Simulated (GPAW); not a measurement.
# Monolayer ZrBrN: surface electronic structure

Aim: the bands that angle-resolved photoemission would see on monolayer ZrBrN, and the vacuum level.

Program: GPAW 26.7.0. Level of theory: DFT, PBEsol, PAW datasets of GPAW, plane waves, scalar-relativistic. Results are calculated unless marked as measured.

**1. The structure**

Symmetry: Pmmn, No. 59, orthorhombic system. Conventional cell: a = 3.581 Å, b = 4.116 Å, c = 8.701 Å, α = 90.00°, β = 90.00°, γ = 90.00°. Nearest to Zr lie 4 N at 2.12 Å and 2 Br at 2.85 Å. Nearest to Br lie 2 Zr at 2.85 Å. N has 4 Zr at 2.12 Å nearest. Farther neighbours and most contacts between anions are not listed.

As a file:

```xyz
6
Lattice="3.5810 0.0000 0.0000 0.0000 4.1160 0.0000 0.0000 0.0000 8.7010" Properties=species:S:1:pos:R:3 pbc="T T T"
Zr    1.7905    0.0000    7.8744
Zr    0.0000    2.0580    0.8266
Br    0.0000    0.0000    5.6557
Br    1.7905    2.0580    3.0454
N     0.0000    0.0000    0.3045
N     1.7905    2.0580    8.3965
```

**2. The crystal that the slab is cut from**

The crystal itself, as given and without relaxation, is the reference for what the surface changes.

run.py reads:

```python
import json
import numpy as np
from ase import Atoms
from ase.parallel import paropen
from gpaw import GPAW, PW, FermiDirac, Mixer, MixerDif, setup_paths

setup_paths.insert(0, '.')
atoms = Atoms(['Zr', 'Zr', 'Br', 'Br', 'N', 'N'],
              cell=[[3.581, 0.0, 0.0], [0.0, 4.116, 0.0], [0.0, 0.0, 8.701]],
              scaled_positions=[[0.5, 0.0, 0.905], [0.0, 0.5, 0.095], [0.0, 0.0, 0.65], [0.5, 0.5, 0.35], [0.0, 0.0, 0.035], [0.5, 0.5, 0.965]],
              pbc=(True, True, True))
params = dict(mode=PW(500),
              xc='PBEsol',
              kpts={'size': (6, 6, 4), 'gamma': True},
              occupations=FermiDirac(0.02),
              nbands=-4,
              maxiter=200,
              txt='gs.txt')
atoms.calc = calc = GPAW(**params)
atoms.get_potential_energy()
ef = calc.get_fermi_level()
nk, ns = len(calc.get_ibz_k_points()), calc.get_number_of_spins()
out = dict(free=atoms.get_potential_energy(force_consistent=True), ef=ef, nel=calc.get_number_of_electrons(), cell=atoms.cell[:], frac=atoms.get_scaled_positions(wrap=False),
           eig=[[calc.get_eigenvalues(k, s) for k in range(nk)] for s in range(ns)], forces=atoms.get_forces(apply_constraint=False))
with paropen('out.json', 'w') as f:
    json.dump(out, f, default=lambda a: a.tolist())
```

Launch:

```bash
$ gpaw-setup -f PBEsol Zr > setup.log
$ gpaw-setup -f PBEsol Br > setup.log
$ gpaw-setup -f PBEsol N > setup.log
$ OMP_NUM_THREADS=1 mpirun -n 4 gpaw python run.py > run.log
```

Numbers of over 12 decimals in the logs are rounded to 6 here.

Log:

```text
__  _  _
 | _ |_)|_||  |
 |__||  | ||/\| - 26.7.0

units:  Angstrom and eV
cores:  4
OpenMP: True

Versions:

Paths:

Git-hashes:

OMP_NUM_THREADS: 1

Environment variables:
  GPAW_CPUPY:          False
  GPAW_DEBUG:          False
  GPAW_MPI_BACKEND:    cgpaw
  GPAW_MPI_OPTIONS:    None
  GPAW_NO_C_EXTENSION: False
  GPAW_NO_GPU_MPI:     False
  GPAW_TRACE:          False
  GPAW_USE_GPUS:       False

Input parameters:
  mode=PW(ecut=500.0),
  kpts=MonkhorstPack(size=(6, 6, 4), gamma=True),
  maxiter=200,
  nbands=-4,
  occupations=Occupations(name='fermi-dirac', width=0.02, fixmagmom=False),
  xc=XC(name='PBEsol')

Diagonalizing LCAO Hamiltonian
Converting LCAO to pw mode
    .--------.
   /|        |
  / |  N     |
 *  |        |
 |  |Zr      |
 |  |        |
 |  |        |
 Br |        |
 |  |        |
 |  |  Br    |
 |  |        |
 | Zr--------.
 | /        /
 |/        /
 N--------*

Atoms  # Å, Bohr magnetons
|   | symbol |        x |        y |        z |    initial magnetic moments |
|---|--------|----------|----------|----------|-----------------------------|
| 0 |     Zr | 1.790500 | 0.000000 | 7.874405 | ( 0.0000,  0.0000,  0.0000) |
| 1 |     Zr | 0.000000 | 2.058000 | 0.826595 | ( 0.0000,  0.0000,  0.0000) |
| 2 |     Br | 0.000000 | 0.000000 | 5.655650 | ( 0.0000,  0.0000,  0.0000) |
| 3 |     Br | 1.790500 | 2.058000 | 3.045350 | ( 0.0000,  0.0000,  0.0000) |
| 4 |      N | 0.000000 | 0.000000 | 0.304535 | ( 0.0000,  0.0000,  0.0000) |
| 5 |      N | 1.790500 | 2.058000 | 8.396465 | ( 0.0000,  0.0000,  0.0000) |

Unit cell  # Å
| periodic |        x |        y |        z |  lengths |    angles |
|----------|----------|----------|----------|----------|-----------|
|      yes | 3.581000 | 0.000000 | 0.000000 | 3.581000 | 90.000000 |
|      yes | 0.000000 | 4.116000 | 0.000000 | 4.116000 | 90.000000 |
|      yes | 0.000000 | 0.000000 | 8.701000 | 8.701000 | 90.000000 |

Number of symmetries: 4
Symmetry operations  # r_c * U_cc + t_c -> r_c
|   | kind |            matrix            |
|---|------|------------------------------|
| 0 |  E   |  1, 0, 0,  0, 1, 0,  0, 0, 1 |
| 1 |  σ   |  1, 0, 0,  0,-1, 0,  0, 0, 1 |
| 2 |  σ   | -1, 0, 0,  0, 1, 0,  0, 0, 1 |
| 3 |  C2  | -1, 0, 0,  0,-1, 0,  0, 0, 1 |

BZ-sampling:
  Number of BZ points: 144
  Number of IBZ points: 48

  Monkhorst-Pack size: [6, 6, 4]
  Monkhorst-Pack shift: [0.083333, 0.083333, 0.125]

K-points  # in reciprocal-cell coordinates
|     |                                coordinates |     weight |
|-----|--------------------------------------------|------------|
|   0 | (  0.00000000,   0.00000000,   0.00000000) | 0.00694444 |
|   1 | (  0.00000000,   0.00000000,   0.25000000) | 0.01388889 |
|   2 | (  0.00000000,   0.00000000,   0.50000000) | 0.00694444 |
|   3 | (  0.00000000,   0.16666667,   0.00000000) | 0.01388889 |
|   4 | (  0.00000000,   0.16666667,   0.25000000) | 0.02777778 |
|   5 | (  0.00000000,   0.16666667,   0.50000000) | 0.01388889 |
|   6 | (  0.00000000,   0.33333333,   0.00000000) | 0.01388889 |
|   7 | (  0.00000000,   0.33333333,   0.25000000) | 0.02777778 |
|   8 | (  0.00000000,   0.33333333,   0.50000000) | 0.01388889 |
|   9 | (  0.00000000,   0.50000000,   0.00000000) | 0.00694444 |
| ... |                                            |            |
|  47 | (  0.50000000,   0.50000000,   0.50000000) | 0.00694444 |

Plane wave coefficients: 3281
Cutoff: 500.0 eV

Spin-components: 1 (collinear spins)
Bands:           28
Projectors:      32
Spin-degeneracy: 2
Datatype:        complex128

  Storage: CPU
  Wave functions: 69_952_512 bytes (17_488_128 per core)
  Projectors: 77_447_424 bytes (19_361_856 per core)

Parallelization:
  kpt:    4
  domain: 1
  band:   1

Density:
  Valence electrons: 48.0
  Components: 1
  Grid points: [20 24 45]
  Charge: 0.0  # |e|

Potential:
  Grid points: [20 24 45]

species:
  Zr:
    name:    Zirconium
    Z:       40.0
    valence: 12
    core:    28
    charge:  0.0  # [|e|]
    compensation charges:
      type: gauss
      rc: 0.40  # [Å]
      lmax: 2
    cutoffs:
      filter: 2.39  # [Å]
      core: 1.59  # [Å]
    projectors
    | kind |    occ | energy [eV] | rcut [Å] |
    |------|--------|-------------|----------|
    |   4s |  2.000 |     -54.429 |    1.323 |
    |   5s |  2.000 |      -4.463 |    1.323 |
    |   4p |  6.000 |     -32.434 |    1.334 |
    |   5p |  0.000 |      -1.454 |    1.334 |
    |   4d |  2.000 |      -3.613 |    1.244 |
    |    d |        |      23.598 |    1.244 |

    Using partial waves for Zr as LCAO basis

  Br:
    name:    Bromine
    Z:       35.0
    valence: 7
    core:    28
    charge:  0.0  # [|e|]
    compensation charges:
      type: gauss
      rc: 0.35  # [Å]
      lmax: 2
    cutoffs:
      filter: 1.98  # [Å]
      core: 2.38  # [Å]
    projectors
    | kind |    occ | energy [eV] | rcut [Å] |
    |------|--------|-------------|----------|
    |   4s |  2.000 |     -20.120 |    1.111 |
    |   4p |  5.000 |      -7.856 |    1.111 |
    |    s |        |       7.091 |    1.111 |
    |    p |        |      19.355 |    1.111 |
    |    d |        |       0.000 |    1.111 |

    Using partial waves for Br as LCAO basis

  N:
    name:    Nitrogen
    Z:       7.0
    valence: 5
    core:    2
    charge:  0.0  # [|e|]
    compensation charges:
      type: gauss
      rc: 0.18  # [Å]
      lmax: 2
    cutoffs:
      filter: 1.11  # [Å]
      core: 0.96  # [Å]
    projectors
    | kind |    occ | energy [eV] | rcut [Å] |
    |------|--------|-------------|----------|
    |   2s |  2.000 |     -18.455 |    0.603 |
    |   2p |  3.000 |      -7.035 |    0.529 |
    |    s |        |       8.756 |    0.603 |
    |    p |        |      20.177 |    0.529 |
    |    d |        |       0.000 |    0.577 |

    Using partial waves for N as LCAO basis

Reference energy: -340338.355068  # eV

eigensolver:
  PPCG
  Converge bands: occupied
  niter=2

density mixing:
  MSR1-Mixer
  Pratt-step length: 0.05
  Maximum mixing coefficient: 0.75
  Old densities: 10
  SVD Regularization: 0.005
  Good broyden scale: 1.0
  Trust region scale: 1.0
  Backstep threshold: 4.0
  History deletion threshold: 6.0
  Fourier metric: weight=20.0, sigma=0.015

occupation numbers:
  Fermi-Dirac:
    width: 0.0200  # eV

poisson solver:
  ecut: 4000.0  # eV

xc functional:
  name: PBEsol with 2 nearest neighbor stencil

Initialization done in: 1.798 s

convergence criteria:
- Maximum [total energy] change in last 3 cyles: 0.0005 eV / valence electron
- Maximum integral of absolute [dens]ity change: 0.0001 electrons / valence electron
- Maximum integral of absolute [eigenst]ate change: 4e-08 eV^2 / valence electron
maximum number of iterations: 200

SCF iterations
|iter     |     time |      energy | eigst |  dens |
|---------|----------|-------------|-------|-------|
|iter:   1|       0s |  -51.806926 | +0.27 |       |
|iter:   2|       2s |  -49.930062 | -0.89 | -0.90 |
|iter:   3|       4s |  -45.821765 | +0.09 | -0.96 |
|iter:   4|       6s |  -45.786662 | -1.45 | -1.51 |
|iter:   5|       8s |  -45.783718 | -2.12 | -1.74 |
|iter:   6|      10s |  -45.781845c| -3.08 | -2.56 |
|iter:   7|      11s |  -45.781352c| -3.50 | -2.80 |
|iter:   8|      13s |  -45.781382c| -5.29 | -3.24 |
|iter:   9|      15s |  -45.781383c| -5.63 | -3.87 |
|iter:  10|      17s |  -45.781383c| -7.18 | -4.38c|
|iter:  11|      18s |  -45.781383c| -7.75c| -5.02c|

Converged in 11 steps
SCF loop duration: 18.946 s (1.722 s/step)
Energy contributions relative to reference atoms: (reference = -340338.355068)

Energy contributions:
  Kinetic:          28.877647
  Coulomb:         -34.607905
  Zero:              0.345569
  External:          0.000000
  Xc:              -40.396695
  Entropy:          -0.000000
  Spinorbit:         0.000000
  ----------------------------
  Free energy:     -45.781383
  Extrapolated:    -45.781383

dipole moment: (-36.247973, -41.663406, -0.000010)  # |e|*Ang

Fermi level: 4.275
Eigenvalues  # (at kpt = [0.000, 0.000, 0.000])
| band index |      eig [eV] | occ [0-2] |
|------------|---------------|-----------|
|          0 |       -44.427 |     2.000 |
|        ... |               |           |
|         16 |         1.541 |     2.000 |
|         17 |         1.628 |     2.000 |
|         18 |         2.610 |     2.000 |
|         19 |         2.625 |     2.000 |
|         20 |         2.953 |     2.000 |
|         21 |         3.161 |     2.000 |
|         22 |         3.733 |     2.000 |
|         23 |         3.771 |     2.000 |
|         24 |         5.280 |     0.000 |
|         25 |         7.302 |     0.000 |
|         26 |         7.456 |     0.000 |
|         27 |         7.808 |     0.000 |

Gap: 1.508 eV
Transition (v -> c):
  (s=0, k=0, n=23, [0.00, 0.00, 0.00]) -> (s=0, k=0, n=24, [0.00, 0.00, 0.00])
No difference between direct/indirect transitions

Forces  # eV/Ang
|       x |       y |        z |
|---------|---------|----------|
| 0.00000 | 0.00000 | -1.67702 |  # Zr   0
| 0.00000 | 0.00000 |  1.67702 |  # Zr   1
| 0.00000 | 0.00000 |  1.09679 |  # Br   2
| 0.00000 | 0.00000 | -1.09679 |  # Br   3
| 0.00000 | 0.00000 | -0.13052 |  # N    4
| 0.00000 | 0.00000 |  0.13052 |  # N    5

Force computation time: 0.216  # s
```

Wall time 23 s (4 MPI ranks of Arm Neoverse V1, shared host).

A gap read on the k-mesh alone can miss the band edges.

Numbers from this step:

```
free energy       : -45.78 eV
Fermi energy      : 4.275 eV
gap on the k-mesh : 1.508 eV
```

At this level the gap is 1.51 eV on the k-mesh of the self-consistent run, which can miss the band edges.

(Part 1 of 5 ends here.)

[Logs are printed without paths, hosts, clocks, repeated set-up lines and the standing remarks that a program may print on its own settings, such as how far it seeks lower states.]

[Hosts, paths, dates, database ids (printed as entryN), source tags and the programs' standing remarks are cut or masked in the printed files.]

[Maps of the electrostatic potential energy from the unnamed code leave out the sawtooth potential of an applied field or a dipole correction, so their vacuum need not be flat; work functions include it.]
